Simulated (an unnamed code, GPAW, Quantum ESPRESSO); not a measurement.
# Monolayer T-NiO2: surface electronic structure, part 2 of 7

Wanted: the bands by layer, the work function or ionisation potential, and valence spectra of monolayer T-NiO2.

unnamed code, Quantum ESPRESSO 7.5 and GPAW 26.7.0; DFT, LDA+U, plane-wave PAW, default files, scalar-relativistic (the session's first sound run).

So far, gap on the k-mesh (eV): step 2 (the crystal that the slab is cut from) 1.35.

## (3) Relaxing the atoms

System of this step: NiO2. The cell holds 3 atoms: 2 O and 1 Ni. Cell: a = 2.799 Å, b = 2.799 Å, c = 16.903 Å, α = 90.0°, β = 90.0°, γ = 120.0°. It derives from NiO2. How the cell was made: sheets cut from a layered crystal; 1 sheet. Regions: L1, 1 atom (1 O); L2, 1 atom (1 Ni); L3, 1 atom (1 O). Vacuum lies along c.

Levels and vacuum steps follow bond lengths, so the atoms are relaxed first. A dispersion term is on. Its parameters are those fitted for PBE, a rough choice beside LDA, which binds strongly by itself.

input.yaml

```yaml
crystal:
  lattice:
    - [2.798781865, 0.0, 0.0]
    - [-1.399390933, 2.423816195, 0.0]
    - [0.0, 0.0, 16.9030887013]
  atoms:
    - { symbol: O, position: [0.666666667, 0.333333333, 0.556294111] }
    - { symbol: Ni, position: [0.0, 0.0, 0.5], spin: 1.0 }
    - { symbol: O, position: [0.333333333, 0.666666667, 0.443705889] }
magnetization:
  spin_polarized: true
kpoints:
  mp_grid: { grid: [12, 12, 1] }
scf:
  occupations: { method: fermi_dirac, width: 0.02 }
  n_extra_bands: 8
hamiltonian:
  xc: lda
  pseudopotentials: { kind: paw }
  dispersion: d3bj
  hubbard: [{ species: Ni, l: d, u_eff: 6.2 }]
output:
  forces: true
  write_potential: true
  volumetric_format: []
relax:
  f_tol: 0.03
  max_steps: 45
```

Launch:

```bash
dft run input.yaml --threads 4 --pin off --max-ram 12288MiB --backend cpu --events-out ev --progress --plain --runs-dir out
```

Numbers of over 12 decimals in the logs are rounded to 6 here.

Log:

```text
Warning: the engine holds no damping parameters fitted to this dispersion correction and functional, so the run takes those fitted to pbe (hamiltonian.dispersion, under Limitations)
[...]
Crystal: 3 atoms, lattice volume = 114.666 Å³
Basis set: ecut = 420 eV, 2253 PW (Γ)
Bands: 23, of which v1, the nominal top of the filled ones, is band 15 counted from 1 (14 counted from 0)
Symmetry: 12 space group operations
[...]
k-points: 19 of 144
[...]
Starting moments: Σ|m| = 1 μB on 1 of 3 sites
[...]
SCF iter   1: F=—  HF=-6876.968764 eV  |F-HF|=—  |Δ(HF+E_count)|=         —  Δρ=4.66e-2 (↑4.66e-2 ↓3.88e-2)  dr2=2.36e0  dr2_m=8.43e-1  M=0.000 μB ∫|m|=0.676 μB  β_m=0.30  ethr=3.10e-3  ⟨swp⟩=7.1  Hψ=4824  notcnv=0  defer=1
[...]
SCF iter  20: F=-6877.975814 eV  HF=-6877.975814 eV  |F-HF|=2.64e-8  |Δ(HF+E_count)|=   8.10e-8  Δρ=3.58e-6 (↑3.22e-6 ↓3.58e-6)  dr2=2.17e-8  dr2_m=1.91e-9  M=0.000 μB ∫|m|=0.000 μB  ethr=1.58e-10  ⟨swp⟩=7.7  Hψ=5736  notcnv=0
[...]
SCF 1 converged in 20 iterations: F = -6877.975814 eV  dr2 = 2.17e-8
[...]
relax step   1: F+E_penalty+E_count = -6877.97581423 eV  Δ(F+E_penalty+E_count) = +0.000e0 eV  max|allowed force component| = 7.503e-1 eV/Å  Δτ_max = 0.0000 Å  (20 SCF iters, dr2 threshold 2.25e-5 eV, accepted)
[...]
Starting moments: Σ|m| = 1 μB on 1 of 3 sites; this step starts from the density that it was given
[...]
iter 1 solved again at ethr=2.49e-5 eV; its pass at ethr=3.10e-3 eV (dr2=7.47e-3 eV) is discarded
[...]
SCF iter   5: F=-6877.998033 eV  HF=-6877.998034 eV  |F-HF|=3.94e-7  |Δ(HF+E_count)|=   2.79e-5  Δρ=2.97e-5 (↑2.97e-5 ↓2.94e-5)  dr2=1.46e-6  dr2_m=5.55e-10  M=0.000 μB ∫|m|=0.000 μB  ethr=1.17e-7  ⟨swp⟩=12.1  Hψ=7370  notcnv=0
the starting moments were not kept: the SCF closed with an absolute magnetisation of 1.9e-4 μB, where they sum to 1 μB in size (1 site). That is at most 0.1 of that sum. Measured as dr2_m measures the in/out step, that magnetisation stands 3.3e-8 eV from none, at or under the dr2_threshold of 3.5e-5 eV: it is no larger than a step whose dr2_m would equal this threshold.
SCF 2 converged in 5 iterations: F = -6877.998033 eV  dr2 = 1.46e-6
relax step   2: F+E_penalty+E_count = -6877.99803341 eV  Δ(F+E_penalty+E_count) = -2.222e-2 eV  max|allowed force component| = 4.034e-1 eV/Å  Δτ_max = 0.0192 Å  (5 SCF iters, dr2 threshold 3.52e-5 eV, accepted)
SCF iter   1: F=—  HF=-6878.008133 eV  |F-HF|=—  |Δ(HF+E_count)|=         —  Δρ=1.80e-3 (↑1.80e-3 ↓1.80e-3)  dr2=7.88e-3  dr2_m=6.79e-10  M=0.000 μB ∫|m|=0.000 μB  β_m=0.30  ethr=2.73e-4  ⟨swp⟩=4.5  Hψ=2305  notcnv=0  defer=76
[...]
SCF iter   6: F=-6878.006734 eV  HF=-6878.006734 eV  |F-HF|=9.90e-8  |Δ(HF+E_count)|=   3.66e-7  Δρ=1.24e-5 (↑1.17e-5 ↓1.24e-5)  dr2=2.70e-7  dr2_m=2.11e-10  M=0.000 μB ∫|m|=0.000 μB  ethr=3.39e-8  ⟨swp⟩=11.8  Hψ=6193  notcnv=0
[...]
SCF 3 converged in 6 iterations: F = -6878.006734 eV  dr2 = 2.70e-7
relax step   3: F+E_penalty+E_count = -6878.00673366 eV  Δ(F+E_penalty+E_count) = -8.700e-3 eV  max|allowed force component| = 2.897e-2 eV/Å  Δτ_max = 0.0200 Å  (6 SCF iters, dr2 threshold 1.02e-5 eV, accepted)
[...]
SCF iter   8: F=-6878.006734 eV  HF=-6878.006734 eV  |F-HF|=2.09e-11  |Δ(HF+E_count)|=  2.63e-10  Δρ=1.43e-7 (↑1.43e-7 ↓1.10e-7)  dr2=3.47e-11  dr2_m=5.12e-12  M=0.000 μB ∫|m|=0.000 μB  ethr=1.00e-12  ⟨swp⟩=5.9  Hψ=4508  notcnv=0
[...]
SCF 4 converged in 8 iterations: F = -6878.006734 eV  dr2 = 3.47e-11
relax step   4: F+E_penalty+E_count = -6878.00673387 eV  Δ(F+E_penalty+E_count) = -2.092e-7 eV  max|allowed force component| = 2.901e-2 eV/Å  Δτ_max = 0.0000 Å  (8 SCF iters, accepted)
NSCF: frozen V_eff on 19 k-points
the band table was solved once a step of the walk had ended and its energy, with any forces and stress, was formed, with the checks that follow a solve (5403 applications of the Hamiltonian). They found nothing against the state; the energy, forces and stress were not computed again (output.eigenvalues in the input reference)
WARN: The output density's exchange-correlation potential varies sharply where the density is thin. Do not read a vacuum level from v_tot or v_xc, or from such a field of the output density. On a cell that repeats whose density bears no net charge and no dipole along the vacuum's axis use v_es (v_loc + v_h of the components); under efield.dipole_correction with no amplitude use v_es + v_field, which holds any externa [...]
SCF converged after 8 iterations
Magnetization: 0.0000 μB (15.0000 up, 15.0000 down)
Absolute magnetization: 0.0000 μB (∫|ρ↑−ρ↓|, with the PAW one-centre terms)
[...]
Per-site moments (μB) at R_I (Å): [(3.7127227113675483e-6, 0.765451), (-8.04777105522705e-6, 0.765451), (3.7127227113111922e-6, 0.765451)]
Free energy (F): -6878.006734 eV
[...]
Internal energy: -6878.006734 eV  (E = F + TS)
E sigma→0 (E₀):  -6878.006734 eV
Fermi energy:    -3.917247 eV
[...]
--- Forces (eV/Å), atoms counted from 1 ---
  atom   1  O      0.00000000     0.00000000    -0.02900767
  atom   2  Ni    -0.00000000    -0.00000000     0.00000000
  atom   3  O     -0.00000000    -0.00000000     0.02900767
  max |Σ_I F_I| component: 2.78e-17 eV/Å
--- Band table (eV; the first three rows and the last of 38) ---
  k-point 0 ↑: bands = [... 11 lower, -5.5242, -5.4846, -5.2353, -5.2353, -1.8128, -1.8128, 3.2448, 3.8408, ... 4 higher]
  k-point 1 ↑: bands = [... 11 lower, -5.8172, -5.3731, -5.2459, -5.1732, -2.0489, -1.8580, 3.4735, 4.0054, ... 4 higher]
  k-point 2 ↑: bands = [... 11 lower, -6.3717, -5.3374, -5.2719, -5.0220, -2.6013, -1.9486, 4.0925, 4.4862, ... 4 higher]
  k-point 18 ↓: bands = [... 11 lower, -8.0231, -6.9298, -6.0659, -6.0659, -2.5886, -2.5886, 10.0865, 10.2595, ... 4 higher]
Occupation matrices written to <dir>
--- The result so far, ahead of a search for a lower minimum behind the relaxation; the run's own can be another ---
--- Relaxed structure (4 steps of the walk, 4 accepted, 0 SCFs on fresh bases) ---
  F+E_penalty+E_count = -6878.00673387 eV   max|allowed force component| = 2.901e-2 eV/Å
  atoms:
    - { symbol: O, position: [0.666667, 0.333333, 0.553974] }
    - { symbol: Ni, position: [0, 0, 0.5] }
    - { symbol: O, position: [0.333333, 0.666667, 0.446026] }
--- Search for a lower minimum behind the relaxation: the rows below count on from the relaxation's ---
SCF iter   1: F=—  HF=-6877.063388 eV  |F-HF|=—  |Δ(HF+E_count)|=         —  Δρ=4.77e-2 (↑4.77e-2 ↓3.92e-2)  dr2=2.66e0  dr2_m=8.09e-1  M=0.000 μB ∫|m|=0.643 μB  β_m=0.30  ethr=3.10e-3  ⟨swp⟩=7.1  Hψ=4913  notcnv=0
[...]
SCF iter  21: F=-6878.006734 eV  HF=-6878.006734 eV  |F-HF|=2.73e-12  |Δ(HF+E_count)|=  2.12e-10  Δρ=1.41e-7 (↑6.66e-8 ↓1.41e-7)  dr2=2.95e-11  dr2_m=1.73e-12  M=0.000 μB ∫|m|=0.000 μB  ethr=2.89e-12  ⟨swp⟩=1.5  Hψ=2268  notcnv=0
SCF 1 converged in 21 iterations: F = -6878.006734 eV  dr2 = 2.95e-11
SCF converged after 8 iterations
Magnetization: 0.0000 μB (15.0000 up, 15.0000 down)
Absolute magnetization: 0.0000 μB (∫|ρ↑−ρ↓|, with the PAW one-centre terms)
[...]
Per-site moments (μB) at R_I (Å): [(3.7127227113675483e-6, 0.765451), (-8.04777105522705e-6, 0.765451), (3.7127227113111922e-6, 0.765451)]
Free energy (F): -6878.006734 eV
[...]
Internal energy: -6878.006734 eV  (E = F + TS)
E sigma→0 (E₀):  -6878.006734 eV
Fermi energy:    -3.917247 eV
[...]
--- Forces (eV/Å), atoms counted from 1 ---
  atom   1  O      0.00000000     0.00000000    -0.02900767
  atom   2  Ni    -0.00000000    -0.00000000     0.00000000
  atom   3  O     -0.00000000    -0.00000000     0.02900767
  max |Σ_I F_I| component: 2.78e-17 eV/Å
--- Band table (eV; the first three rows and the last of 38) ---
  k-point 0 ↑: bands = [... 11 lower, -5.5242, -5.4846, -5.2353, -5.2353, -1.8128, -1.8128, 3.2448, 3.8408, ... 4 higher]
  k-point 1 ↑: bands = [... 11 lower, -5.8172, -5.3731, -5.2459, -5.1732, -2.0489, -1.8580, 3.4735, 4.0054, ... 4 higher]
  k-point 2 ↑: bands = [... 11 lower, -6.3717, -5.3374, -5.2719, -5.0220, -2.6013, -1.9486, 4.0925, 4.4862, ... 4 higher]
  k-point 18 ↓: bands = [... 11 lower, -8.0231, -6.9298, -6.0659, -6.0659, -2.5886, -2.5886, 10.0865, 10.2595, ... 4 higher]
--- Relaxed structure (4 steps of the walk, 4 accepted, 0 SCFs on fresh bases) ---
  F+E_penalty+E_count = -6878.00673387 eV   max|allowed force component| = 2.901e-2 eV/Å
  atoms:
    - { symbol: O, position: [0.666667, 0.333333, 0.553974] }
    - { symbol: Ni, position: [0, 0, 0.5] }
    - { symbol: O, position: [0.333333, 0.666667, 0.446026] }
```

It took 14 s on 4 threads of Intel Xeon Platinum 8259CL at 2.50GHz (Skylake/Cascade Lake), shared host; peak memory 0.67 GiB; 48 s of CPU time.

Relaxation path:

```csv
step,energy less that of the first step (eV),largest force component (eV/Å)
1,0.0000,0.7503
2,-0.0222,0.4034
3,-0.0309,0.0290
4,-0.0309,0.0290
4,-0.0309,0.0290
```

Forces are held to the 12 operations that the run works with; a distortion that breaks them can't arise in this run.

The atoms that moved most (Å):

```csv
atom,dx,dy,dz,length
O1,0.000,0.000,-0.039,0.039
O3,0.000,0.000,0.039,0.039
```

Final coordinates:

```xyz
3
Lattice="2.7988 0.0000 0.0000 -1.3994 2.4238 0.0000 0.0000 0.0000 16.9031" Properties=species:S:1:pos:R:3
O     1.3994    0.8079    9.3639
Ni    0.0000    0.0000    8.4515
O     0.0000    1.6159    7.5392
```

This step gave:

| Property | Result |
| --- | --- |
| free energy | -6878.0067 eV |
| Fermi energy | -3.917 eV |
| gap on the k-mesh | 1.808 eV |
| ionisation potential, upper face | 8.953 eV |
| upper vacuum level less the lowest empty level (Kohn–Sham affinity) | 7.144 eV |
| ionisation potential, lower face | 8.953 eV |

The relaxation ends 10 meV an atom lower, with a largest force component of 0.029 eV/Å. No moment survives the cycle: this start ends non-magnetic.

## (4) Layer-resolved bands, DOS and potential

The main run: bands along the zone's path, the projected DOS and the planar potential.

input.yaml

```yaml
crystal:
  lattice:
    - [2.7987818651, 3.0e-10, 0.0]
    - [-1.3993909328, 2.4238161947, 0.0]
    - [0.0, 0.0, 16.9030887013]
  atoms:
    - { symbol: O, position: [0.6666666667, 0.3333333333, 0.5539738578] }
    - { symbol: Ni, position: [0.0, 0.0, 0.5], spin: 1.0 }
    - { symbol: O, position: [0.3333333333, 0.6666666667, 0.4460261422] }
magnetization:
  spin_polarized: true
kpoints:
  mp_grid: { grid: [12, 12, 1] }
scf:
  occupations: { method: fermi_dirac, width: 0.02 }
  n_extra_bands: 8
hamiltonian:
  xc: lda
  pseudopotentials: { kind: paw }
  hubbard: [{ species: Ni, l: d, u_eff: 6.2 }]
output:
  forces: true
  write_potential: true
  volumetric_format: []
  efg: { contact_densities: true }
  dos:
    projected: true
    de: 0.05
    e_range: [-30, 12]
    method: { smearing: { sigma: 0.12, scheme: gaussian } }
  eigenstates:
    kpoints:
      - [0.33333333, 0.33333333, 0.0]
      - [0.31666667, 0.31666667, 0.0]
      - [0.3, 0.3, 0.0]
      - [0.28333333, 0.28333333, 0.0]
      - [0.26666667, 0.26666667, 0.0]
      - [0.25, 0.25, 0.0]
      # [... 40 more points ...]
      - [0.36666667, 0.26666667, 0.0]
      - [0.35, 0.3, 0.0]
    e_range: [-8.0, 6.0]
    unfold:
      supercell_matrix: [[1, 0, 0], [0, 1, 0], [0, 0, 1]]
      layers:
        axis: 3
        edges: [0.209383, 0.416445, 0.464504, 0.535496, 0.583555, 0.790617]
```

Log:

```text
[...]
Crystal: 3 atoms, lattice volume = 114.666 Å³
Basis set: ecut = 420 eV, 2253 PW (Γ)
Bands: 23, of which v1, the nominal top of the filled ones, is band 15 counted from 1 (14 counted from 0)
Symmetry: 12 space group operations
[...]
k-points: 19 of 144
[...]
Starting moments: Σ|m| = 1 μB on 1 of 3 sites
[...]
SCF iter   1: F=—  HF=-6876.747059 eV  |F-HF|=—  |Δ(HF+E_count)|=         —  Δρ=4.77e-2 (↑4.77e-2 ↓3.92e-2)  dr2=2.66e0  dr2_m=8.09e-1  M=0.000 μB ∫|m|=0.643 μB  β_m=0.30  ethr=3.10e-3  ⟨swp⟩=7.1  Hψ=4913  notcnv=0
[...]
SCF iter  21: F=-6877.690406 eV  HF=-6877.690406 eV  |F-HF|=1.46e-11  |Δ(HF+E_count)|=  4.73e-11  Δρ=8.12e-8 (↑3.59e-8 ↓8.12e-8)  dr2=8.86e-12  dr2_m=6.46e-13  M=0.000 μB ∫|m|=0.000 μB  ethr=2.34e-12  ⟨swp⟩=6.0  Hψ=4430  notcnv=0
SCF 1 converged in 21 iterations: F = -6877.690406 eV  dr2 = 8.86e-12
[...]
SCF converged after 21 iterations
Magnetization: 0.0000 μB (15.0000 up, 15.0000 down)
Absolute magnetization: 0.0000 μB (∫|ρ↑−ρ↓|, with the PAW one-centre terms)
[...]
Per-site moments (μB) at R_I (Å): [(9.65129375816072e-7, 0.765451), (-2.116342712886429e-6, 0.765451), (9.651293757962851e-7, 0.765451)]
Free energy (F): -6877.690406 eV
[...]
Internal energy: -6877.690406 eV  (E = F + TS)
E sigma→0 (E₀):  -6877.690406 eV
Fermi energy:    -3.917256 eV
[...]
--- Forces (eV/Å), atoms counted from 1 ---
  atom   1  O     -0.00000000    -0.00000000    -0.01353201
  atom   2  Ni    -0.00000000     0.00000000     0.00000000
  atom   3  O      0.00000000     0.00000000     0.01353201
  max |Σ_I F_I| component: 1.85e-17 eV/Å
[...]
atom   1  O  V_zz =    -4.604288   η = 0.0000   by run symmetry: allowed
[...]
atom   2  Ni V_zz =    -3.757359   η = 0.0000   by run symmetry: allowed
[...]
atom   3  O  V_zz =    -4.604288   η = 0.0000   by run symmetry: allowed
[...]
--- Band table (eV; the first three rows and the last of 38) ---
  k-point 0 ↑: bands = [... 11 lower, -5.5242, -5.4846, -5.2353, -5.2353, -1.8128, -1.8128, 3.2448, 3.8408, ... 4 higher]
  k-point 1 ↑: bands = [... 11 lower, -5.8172, -5.3732, -5.2459, -5.1732, -2.0489, -1.8580, 3.4735, 4.0054, ... 4 higher]
  k-point 2 ↑: bands = [... 11 lower, -6.3718, -5.3374, -5.2719, -5.0220, -2.6013, -1.9486, 4.0925, 4.4862, ... 4 higher]
  k-point 18 ↓: bands = [... 11 lower, -8.0231, -6.9299, -6.0659, -6.0659, -2.5886, -2.5886, 10.0865, 10.2595, ... 4 higher]
Occupation matrices written to <dir>
```

Run time: 8.3 s. Hardware: 4 threads; peak memory 0.66 GiB; 28 s of CPU time.

Numbers from this step:

```yaml
free_energy: -6877.6904 eV
ionisation_potential_upper_face: 8.938 eV
upper_vacuum_level_less_the_lowest_empty_level_kohn_sham_affinity: 7.164 eV
ionisation_potential_lower_face: 8.938 eV
gap_on_the_path: 1.774 eV
```

A(k,E), total, spin up over k along the path and E. Zero: valence-band maximum.

Ten even steps from '_' (0.01 eV⁻¹) to '@' (3.50 eV⁻¹), each cell a mean:
```
____________________________________________________________
____________________________________________________________
____________________________________________________________
____________________________________________________________
____________________________________________________________
__________________..::--==--::....................__________
::::::::::::::----==++==----====------------------==--::::::
++++++++++++==----..__________..----::::------::::----==++++
__________________________________......____________________
____________________________________________________________
________..::::--::..............::::::..____________________
____::----::--++##%%@@@@@@@@@@@@%%**------::..______________
++==--::--++++==::--==========--::--++++------====++++++++++
------====--....--::..______..::--::::--++**====--::..::::--
------::..::--::..________________..::----========--::::----
========--::..__________..______________....--====**##**====
****======----::--==++++++++++==::........::====++**********
::--++++==--::--==--::......::--==******####****++==------::
----::::==++**==....__________....--++####**++++==--::::----
........----====++====------====++++--::..______..::--::....
++++====::::::--++**************++--::..____________..::==++
..::::::::::......__................::--::..______..::--::..
```
Columns: k along the path (Å⁻¹) from 0 to 3.54; rows upwards: E (eV) from -6.79 to 6.61.

A(k,E), total, spin dn over k along the path and E. Zero: valence-band maximum.

Values in eV⁻¹, 12 rows by 16 columns, each cell a mean:
```
0.02 0.02 0.02 0.02 0.02 0.02 0.02 0.02 0.02 0.02 0.02 0.02 0.02 0.02 0.02 0.02
0.03 0.03 0.03 0.03 0.03 0.04 0.05 0.04 0.04 0.03 0.03 0.03 0.03 0.03 0.03 0.03
0.07 0.07 0.07 0.08 0.11 0.18 0.28 0.23 0.15 0.12 0.12 0.13 0.14 0.11 0.08 0.07
1.00 1.02 0.99 0.93 1.14 1.38 1.33 1.36 1.23 0.85 0.85 1.05 1.20 1.23 1.16 1.01
0.62 0.61 0.66 0.73 0.50 0.20 0.14 0.16 0.38 0.76 0.74 0.52 0.36 0.36 0.46 0.61
0.12 0.16 0.35 0.65 0.60 0.43 0.39 0.41 0.50 0.62 0.33 0.15 0.11 0.12 0.12 0.12
0.87 0.94 1.07 1.58 1.90 2.46 2.73 2.65 2.14 1.81 1.48 0.94 0.83 0.99 1.13 0.89
1.51 1.42 1.27 0.84 0.86 0.51 0.28 0.35 0.75 0.91 1.44 1.81 1.57 1.06 0.82 1.45
1.73 1.65 1.24 0.65 0.37 0.49 0.66 0.58 0.37 0.29 0.37 0.83 1.54 2.10 2.17 1.76
1.43 1.63 1.60 1.40 1.43 1.27 1.08 1.17 1.41 1.60 2.01 2.33 2.07 1.68 1.62 1.44
0.67 0.63 1.20 1.68 1.47 1.21 1.17 1.19 1.34 1.54 1.22 0.80 0.72 0.90 0.84 0.70
1.36 1.23 0.93 0.86 1.02 1.25 1.28 1.27 1.13 0.88 0.75 0.42 0.19 0.36 0.87 1.33
```
Columns: k along the path (Å⁻¹) from 0 to 3.54; rows upwards: E (eV) from -6.79 to 6.61.

[end of part 2 of 7]

[Logs are printed without paths, hosts, clocks, repeated set-up lines and the standing remarks that a program may print on its own settings, such as how far it seeks lower states.]

[Hosts, paths, dates, database ids (printed as entryN), source tags and the programs' standing remarks are cut or masked in the printed files.]

[Maps of the electrostatic potential energy from the unnamed code leave out the sawtooth potential of an applied field or a dipole correction, so their vacuum need not be flat; work functions include it.]
